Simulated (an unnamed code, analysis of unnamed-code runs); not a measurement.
Computed results, one entry a study.

### VPO4 (Cmcm): a line between two V sites for an added hole

The cell holds 96 atoms: 16 V, 16 P and 64 O. Cell: a = 11.345 Å, b = 11.345 Å, c = 11.345 Å, α = 125.1°, β = 93.1°, γ = 111.8°. It derives from VPO4 (space group Cmcm). Nearest the centre at fractional (0.375, 0.625, 0.750): O59 at 1.33 Å, O36 at 1.34 Å, V12 at 1.59 Å, V6 at 1.60 Å, O84 at 2.19 Å, O70 at 2.30 Å, O89 at 2.65 Å, O76 at 2.69 Å. The cell carries charge +1.

| Item | Value |
| --- | --- |
| method | plane-wave PAW DFT, PBEsol+U; relaxation of all atoms of a supercell at fixed charge in a uniform background; PAW set soft_1 (and 3 further levels or steps) |
| program | unnamed code and analysis of the unnamed code runs 0.2.0 |
| settings of one run | cutoff 420 eV, 1×1×1 k-mesh, smearing width 0.01 eV, sites (5, 11), host order ferromagnetic, high spin, PAW set soft 1, cell from the host's, relaxed in a run of its own, Hubbard terms V d U_eff 4 eV |
| cost | 14 runs, 25 min in all on 8 threads of Arm Neoverse V1, shared host (the runs of this entry) |
| notes | The cell carries charge +1 in a uniform background. The run is spin-polarised, with a total moment of 31.00 μB a cell (absolute 33.95). One k-point samples the zone, so gaps and level spacings can miss the band edges. A straight line need not be the lowest path, so the true barrier at this U can be lower, or higher if the ends can still break their symmetry. The magnetic order was assumed and need not be the ground state. The total moment is locked, so a carrier of the other spin direction was not tried. |
| barrier forward | 0.22 eV |
| barrier backward | 0.22 eV |
| distance of the two sites without the carrier | 3.18 Å |
| carrier at the midpoint | on one site |

On this line the hole must cross 0.22 eV to hop 3.18 Å; both ends have the same energy within 0.005 eV. At the midpoint the lowest state found keeps the carrier on one site, so the two localised curves cross in a cusp. This suggests weak coupling and a hop slower than the barrier alone implies, though U itself penalises the shared state.

[Hosts, paths, dates, database ids (printed as entryN), source tags and the programs' standing remarks are cut or masked in the printed files.]
